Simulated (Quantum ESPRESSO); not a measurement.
**The (001) face of hcp Ti (6-atom slab): surface electronic structure**

How far below the vacuum do the levels of the (001) face of hcp Ti (6-atom slab) lie, and where along the normal do they sit?

Main program and level: Quantum ESPRESSO 7.5; DFT, PBEsol, plane waves, ultrasoft GBRV pseudopotentials, scalar-relativistic.

## (1) The structure

The structure is hexagonal, space group P6_3/mmc (No. 194). The conventional cell has a = 2.950 Å, b = 2.950 Å, c = 4.680 Å, α = 90.00°, β = 90.00°, γ = 120.00°. Nearest to Ti lie 12 Ti at 2.89 to 2.95 Å.

As a file:

```cif
data_structure
_symmetry_space_group_name_H-M 'P 1'
_symmetry_Int_Tables_number 1
_cell_length_a 2.9500
_cell_length_b 2.9500
_cell_length_c 4.6800
_cell_angle_alpha 90.000
_cell_angle_beta 90.000
_cell_angle_gamma 120.000
_cell_volume 35.27
loop_
_atom_site_label
_atom_site_type_symbol
_atom_site_fract_x
_atom_site_fract_y
_atom_site_fract_z
_atom_site_occupancy
Ti1 Ti 0.66667 0.33333 0.75000 1
Ti2 Ti 0.33333 0.66667 0.25000 1
```

## (2) The crystal that the slab is cut from

The crystal itself, as given and without relaxation, is the reference for what the surface changes.

Contents of scf.in:

```
&control
  calculation = 'scf'
  prefix = 'pes'
  outdir = './tmp'
  pseudo_dir = './pp'
  tprnfor = .true.
  tstress = .true.
/
&system
  ibrav = 0
  nat = 2
  ntyp = 1
  ecutwfc = 40.0
  ecutrho = 200.0
  occupations = 'smearing'
  nbnd = 16
  smearing = 'fd'
  degauss = 0.00367
/
&electrons
  conv_thr = 1.2e-08
  mixing_beta = 0.5
  electron_maxstep = 120
/
ATOMIC_SPECIES
Ti 47.8670 ti_pbesol_v1.4.uspp.F.UPF
CELL_PARAMETERS angstrom
 2.950000000 0.000000000 0.000000000
 -1.475000000 2.554774941 0.000000000
 0.000000000 0.000000000 4.680000000
ATOMIC_POSITIONS crystal
Ti 0.666666667 0.333333333 0.750000000
Ti 0.333333333 0.666666667 0.250000000
K_POINTS automatic
12 12 6 0 0 0
```

Command:

```console
> OMP_NUM_THREADS=1 mpirun -n 4 pw.x -nk 4 -in scf.in > scf.out
```

Output:

```text
Program PWSCF v.7.5 starts

     This program is part of the open-source Quantum ESPRESSO suite
     for quantum simulation of materials; please cite
         "P. Giannozzi et al., J. Phys.:Condens. Matter 21 395502 (2009);
         "P. Giannozzi et al., J. Phys.:Condens. Matter 29 465901 (2017);
         "P. Giannozzi et al., J. Chem. Phys. 152 154105 (2020);
          URL
     in publications or presentations arising from this work. More details at

     Parallel version (MPI & OpenMP), running on       4 processor cores
     Number of MPI processes:                 4
     Threads/MPI process:                     1

     MPI processes distributed on     1 nodes
     269478 MiB available memory on the printing compute node when the environment starts

     Current dimensions of program PWSCF are:
     Max number of different atomic species (ntypx) = 10
     Max number of k-points (npk) =  40000
     Max angular momentum in pseudopotentials (lmaxx) =  4
     Message from routine setup:
     using ibrav=0 with symmetry is DISCOURAGED, use correct ibrav instead

     K-points division:     npool     =       4
     Subspace diagonalization in iterative solution of the eigenvalue problem:
     a serial algorithm will be used

     G-vector sticks info
     --------------------
     sticks:   dense  smooth     PW     G-vecs:    dense   smooth      PW
     Sum         433     349    109                11415     8147    1461

     Using Slab Decomposition

     bravais-lattice index     =            0
     lattice parameter (alat)  =       5.5747  a.u.
     unit-cell volume          =     238.0220 (a.u.)^3
     number of atoms/cell      =            2
     number of atomic types    =            1
     number of electrons       =        24.00
     number of Kohn-Sham states=           16
     kinetic-energy cutoff     =      40.0000  Ry
     charge density cutoff     =     200.0000  Ry
     scf convergence threshold =      1.2E-08
     mixing beta               =       0.5000
     number of iterations used =            8  plain     mixing
     Exchange-correlation= SLA  PW   PSX  PSC
                           (   1   4  10   8   0   0   0)

     celldm(1)=   5.574692  celldm(2)=   0.000000  celldm(3)=   0.000000
     celldm(4)=   0.000000  celldm(5)=   0.000000  celldm(6)=   0.000000

     crystal axes: (cart. coord. in units of alat)
               a(1) = (   1.000000   0.000000   0.000000 )
               a(2) = (  -0.500000   0.866025   0.000000 )
               a(3) = (   0.000000   0.000000   1.586441 )

     reciprocal axes: (cart. coord. in units 2 pi/alat)
               b(1) = (  1.000000  0.577350 -0.000000 )
               b(2) = (  0.000000  1.154701  0.000000 )
               b(3) = (  0.000000 -0.000000  0.630342 )

     PseudoPot. # 1 for Ti read from file:
     ./pp/ti_pbesol_v1.4.uspp.F.UPF
     Pseudo is Ultrasoft + core correction, Zval = 12.0
     Generated by new atomic code, or converted to UPF format
     Using radial grid of  851 points,  6 beta functions with:
                l(1) =   0
                l(2) =   0
                l(3) =   1
                l(4) =   1
                l(5) =   2
                l(6) =   2
     Q(r) pseudized with  6 coefficients,  rinner =    1.000   1.000   1.000
                                                       1.000   1.000

     atomic species   valence    mass     pseudopotential
     Ti               12.00    47.86700     Ti( 1.00)

     24 Sym. Ops., with inversion, found (12 have fractional translation)

   Cartesian axes

     site n.     atom                  positions (alat units)
         1        Ti     tau(   1) = (   0.5000000   0.2886751   1.1898305  )
         2        Ti     tau(   2) = (  -0.0000000   0.5773503   0.3966102  )

     number of k points=    76  Fermi-Dirac smearing, width (Ry)=  0.0037
                       cart. coord. in units 2pi/alat
        k(    1) = (   0.0000000   0.0000000   0.0000000), wk =   0.0023148
        k(    2) = (   0.0000000   0.0000000   0.1050570), wk =   0.0046296
        k(    3) = (   0.0000000   0.0000000   0.2101140), wk =   0.0046296
        k(    4) = (   0.0000000   0.0000000  -0.3151709), wk =   0.0023148
        k(    5) = (   0.0000000   0.0962250   0.0000000), wk =   0.0138889
        k(    6) = (   0.0000000   0.0962250   0.1050570), wk =   0.0277778
        k(    7) = (   0.0000000   0.0962250   0.2101140), wk =   0.0277778
        k(    8) = (   0.0000000   0.0962250  -0.3151709), wk =   0.0138889
        k(    9) = (   0.0000000   0.1924501   0.0000000), wk =   0.0138889
        k(   10) = (   0.0000000   0.1924501   0.1050570), wk =   0.0277778
        k(   11) = (   0.0000000   0.1924501   0.2101140), wk =   0.0277778
        k(   12) = (   0.0000000   0.1924501  -0.3151709), wk =   0.0138889
        k(   13) = (   0.0000000   0.2886751   0.0000000), wk =   0.0138889
        k(   14) = (   0.0000000   0.2886751   0.1050570), wk =   0.0277778
        k(   15) = (   0.0000000   0.2886751   0.2101140), wk =   0.0277778
        k(   16) = (   0.0000000   0.2886751  -0.3151709), wk =   0.0138889
[...]
k(   69) = (   0.2500000   0.5292377   0.0000000), wk =   0.0277778
        k(   70) = (   0.2500000   0.5292377   0.1050570), wk =   0.0555556
        k(   71) = (   0.2500000   0.5292377   0.2101140), wk =   0.0555556
        k(   72) = (   0.2500000   0.5292377  -0.3151709), wk =   0.0277778
        k(   73) = (   0.3333333   0.5773503   0.0000000), wk =   0.0046296
        k(   74) = (   0.3333333   0.5773503   0.1050570), wk =   0.0092593
        k(   75) = (   0.3333333   0.5773503   0.2101140), wk =   0.0092593
        k(   76) = (   0.3333333   0.5773503  -0.3151709), wk =   0.0046296

     Dense  grid:    11415 G-vectors     FFT dimensions: (  25,  25,  40)

     Smooth grid:     8147 G-vectors     FFT dimensions: (  24,  24,  36)

     Estimated max dynamical RAM per process >      21.91 MB

     Estimated total dynamical RAM >      79.30 MB

     Check: negative core charge=   -0.000008

     Initial potential from superposition of free atoms

     starting charge      21.9999, renormalised to      24.0000

     negative rho (up, down):  3.019E-03 0.000E+00
     Starting wfcs are   20 randomized atomic wfcs

     total cpu time spent up to now is        1.1 secs

     per-process dynamical memory:    17.9 Mb

     Self-consistent Calculation

     iteration #  1     ecut=    40.00 Ry     beta= 0.50
     Davidson diagonalization with overlap
     ethr =  1.00E-02,  avg # of iterations =  3.8

     negative rho (up, down):  4.034E-03 0.000E+00

[...]
Davidson diagonalization with overlap
     ethr =  5.50E-11,  avg # of iterations =  3.9

     negative rho (up, down):  3.673E-04 0.000E+00

     total cpu time spent up to now is        4.9 secs

     total energy              =    -238.28854618 Ry
     estimated scf accuracy    <       0.00000002 Ry

     iteration # 11     ecut=    40.00 Ry     beta= 0.50
     Davidson diagonalization with overlap
     ethr =  5.50E-11,  avg # of iterations =  2.4

     negative rho (up, down):  3.677E-04 0.000E+00

     total cpu time spent up to now is        5.3 secs

     End of self-consistent calculation

          k = 0.0000 0.0000 0.0000 (  1013 PWs)   bands (ev):

   -43.5811 -43.4495 -20.2695 -19.6453 -19.6453 -19.5837 -19.5479 -19.5479
     6.8751  10.3819  13.8094  13.8095  13.9147  14.2979  14.2999  14.6455

          k = 0.0000 0.0000 0.1051 (  1032 PWs)   bands (ev):

   -43.5724 -43.4584 -20.2252 -19.6388 -19.6388 -19.6315 -19.5545 -19.5545
     7.1051  10.2443  13.4138  13.7162  13.7164  13.7895  14.1786  14.1788

          k = 0.0000 0.0000 0.2101 (  1026 PWs)   bands (ev):

   -43.5485 -43.4827 -20.1031 -19.7605 -19.6211 -19.6211 -19.5724 -19.5724
     7.7584   9.6742  13.0290  13.4699  13.6409  13.6409  13.9285  13.9285

          k = 0.0000 0.0000-0.3152 (  1014 PWs)   bands (ev):

   -43.5157 -43.5157 -19.9335 -19.9335 -19.5967 -19.5967 -19.5967 -19.5967
     8.7088   8.7088  13.1234  13.1234  13.7166  13.7166  13.7166  13.7166

          k = 0.0000 0.0962 0.0000 (  1033 PWs)   bands (ev):

   -43.5745 -43.4469 -20.2547 -19.6756 -19.6554 -19.5900 -19.5795 -19.5519
     7.0676  10.5341  13.4105  13.4882  13.9451  14.1425  14.2199  14.4190

          k = 0.0000 0.0962 0.1051 (  1027 PWs)   bands (ev):

   -43.5660 -43.4555 -20.2130 -19.6683 -19.6485 -19.6476 -19.5741 -19.5589
     7.2932  10.4033  13.0963  13.4810  13.8278  13.8732  14.1731  14.2852

          k = 0.0000 0.0962 0.2101 (  1026 PWs)   bands (ev):

   -43.5429 -43.4791 -20.0979 -19.7738 -19.6468 -19.6297 -19.5908 -19.5779
     7.9347   9.8346  12.8136  13.4292  13.5223  13.7431  13.9518  14.0344

          k = 0.0000 0.0962-0.3152 (  1018 PWs)   bands (ev):

   -43.5111 -43.5111 -19.9378 -19.9378 -19.6184 -19.6184 -19.6038 -19.6038
     8.8721   8.8721  13.0016  13.0016  13.6857  13.6857  13.8204  13.8204

          k = 0.0000 0.1925 0.0000 (  1024 PWs)   bands (ev):

[...]
k = 0.0000 0.1925 0.1051 (  1033 PWs)   bands (ev):

[...]
k = 0.0000 0.1925 0.2101 (  1019 PWs)   bands (ev):

[...]
k = 0.0000 0.1925-0.3152 (  1012 PWs)   bands (ev):

[...]
k = 0.0000 0.2887 0.0000 (  1022 PWs)   bands (ev):

[...]
k = 0.0000 0.2887 0.1051 (  1015 PWs)   bands (ev):

[...]
k = 0.0000 0.2887 0.2101 (  1022 PWs)   bands (ev):

[...]
k = 0.0000 0.2887-0.3152 (  1022 PWs)   bands (ev):

[...]
k = 0.0000 0.3849 0.0000 (  1016 PWs)   bands (ev):

[...]
k = 0.0000 0.3849 0.1051 (  1013 PWs)   bands (ev):

[...]
k = 0.0000 0.3849 0.2101 (  1019 PWs)   bands (ev):

[...]
k = 0.0000 0.3849-0.3152 (  1012 PWs)   bands (ev):

[...]
k = 0.0000 0.4811 0.0000 (  1016 PWs)   bands (ev):

[...]
k = 0.0000 0.4811-0.3152 (  1020 PWs)   bands (ev):

[...]
k = 0.0000-0.5774 0.0000 (  1012 PWs)   bands (ev):

[...]
k = 0.0000-0.5774 0.1051 (  1016 PWs)   bands (ev):

[...]
k = 0.0000-0.5774 0.2101 (  1012 PWs)   bands (ev):

[...]
k = 0.0000-0.5774-0.3152 (  1028 PWs)   bands (ev):

[...]
k = 0.0833 0.1443-0.3152 (  1020 PWs)   bands (ev):

[...]
k = 0.0833 0.2406-0.3152 (  1020 PWs)   bands (ev):

[...]
k = 0.0833 0.3368-0.3152 (  1018 PWs)   bands (ev):

[...]
k = 0.0833 0.4330-0.3152 (  1016 PWs)   bands (ev):

[...]
k = 0.0833 0.5292-0.3152 (  1014 PWs)   bands (ev):

[...]
k = 0.1667 0.2887-0.3152 (  1014 PWs)   bands (ev):

[...]
k = 0.1667 0.3849-0.3152 (  1012 PWs)   bands (ev):

[...]
k = 0.1667 0.4811-0.3152 (  1016 PWs)   bands (ev):

[...]
k = 0.1667 0.5774-0.3152 (  1014 PWs)   bands (ev):

[...]
k = 0.2500 0.4330 0.1051 (  1009 PWs)   bands (ev):

[...]
k = 0.2500 0.4330 0.2101 (  1019 PWs)   bands (ev):

[...]
k = 0.2500 0.4330-0.3152 (  1020 PWs)   bands (ev):

[...]
k = 0.2500 0.5292 0.0000 (  1009 PWs)   bands (ev):

[...]
k = 0.2500 0.5292 0.1051 (  1005 PWs)   bands (ev):

[...]
k = 0.2500 0.5292 0.2101 (  1016 PWs)   bands (ev):

[...]
k = 0.2500 0.5292-0.3152 (  1020 PWs)   bands (ev):

[...]
k = 0.3333 0.5774 0.0000 (  1008 PWs)   bands (ev):

   -43.4372 -43.4372 -20.0185 -19.9120 -19.9120 -19.8546 -19.8546 -19.7976
    11.3860  11.6683  11.6683  11.7561  13.2568  13.2568  14.5090  16.0716

          k = 0.3333 0.5774 0.1051 (  1005 PWs)   bands (ev):

   -43.4372 -43.4372 -20.0040 -19.9888 -19.9888 -19.8127 -19.7768 -19.7768
    11.4678  11.7301  11.7301  11.7848  13.1565  13.1565  14.4825  15.9052

          k = 0.3333 0.5774 0.2101 (  1011 PWs)   bands (ev):

   -43.4372 -43.4372 -20.0608 -20.0608 -19.9641 -19.8536 -19.7027 -19.7027
    11.6579  11.8354  11.8773  11.8773  12.9436  12.9436  14.4807  15.2167

          k = 0.3333 0.5774-0.3152 (  1026 PWs)   bands (ev):

   -43.4372 -43.4372 -20.0873 -20.0873 -19.9091 -19.9091 -19.6752 -19.6752
    11.8128  11.8128  11.9717  11.9717  12.8212  12.8212  14.6901  14.6901

     the Fermi energy is    13.0514 ev

!    total energy              =    -238.28854618 Ry
     estimated scf accuracy    <          1.6E-09 Ry
     smearing contrib. (-TS)   =      -0.00135104 Ry
     internal energy E=F+TS    =    -238.28719513 Ry

     The total energy is F=E-TS. E is the sum of the following terms:
     one-electron contribution =     -82.27319517 Ry
     hartree contribution      =      48.76103260 Ry
     xc contribution           =     -35.69295455 Ry
     ewald contribution        =    -169.08207801 Ry

     convergence has been achieved in  11 iterations

     negative rho (up, down):  3.677E-04 0.000E+00

     Forces acting on atoms (cartesian axes, Ry/au):

     atom    1 type  1   force =    -0.00000000   -0.00000000    0.00000000
     atom    2 type  1   force =     0.00000000    0.00000000    0.00000000

     Total force =     0.000000     Total SCF correction =     0.000000

     Computing stress (Cartesian axis) and pressure

     negative rho (up, down):  3.677E-04 0.000E+00
          total   stress  (Ry/bohr**3)                   (kbar)     P=      -57.77
  -0.00038675   0.00000000   0.00000000          -56.89        0.00        0.00
  -0.00000000  -0.00038675   0.00000000           -0.00      -56.89        0.00
   0.00000000   0.00000000  -0.00040465            0.00        0.00      -59.53

     XML data file, charge density, pseudopotentials, collected wavefunctions

     Called by init_run:

     Called by electrons:

     Called by c_bands:

     Called by *egterg:

     Called by h_psi:
                                        0.00s GPU  (     883 calls)

     General routines

     Parallel routines

=------------------------------------------------------------------------------=
   JOB DONE.
=------------------------------------------------------------------------------=
```

The job ended after 6.2 s (4 MPI ranks of Intel Xeon Platinum 8488C (Sapphire Rapids), shared host; 24 s of CPU time).

This step gave:

| Property | Result |
| --- | --- |
| free energy | -3242.0808 eV |
| Fermi energy | 13.05 eV |
| pressure | -5.777 GPa |

At this lattice the functional leaves a pressure of -5.8 GPa, which narrows the bands against the functional's own equilibrium.

The run ends at a pressure of -5.78 GPa.

[end of part 1 of 4]

[Logs are printed without paths, hosts, clocks, repeated set-up lines and the standing remarks that a program may print on its own settings, such as how far it seeks lower states.]

[Hosts, paths, dates, database ids (printed as entryN), source tags and the programs' standing remarks are cut or masked in the printed files.]

[Maps of the electrostatic potential energy from the unnamed code leave out the sawtooth potential of an applied field or a dipole correction, so their vacuum need not be flat; work functions include it.]
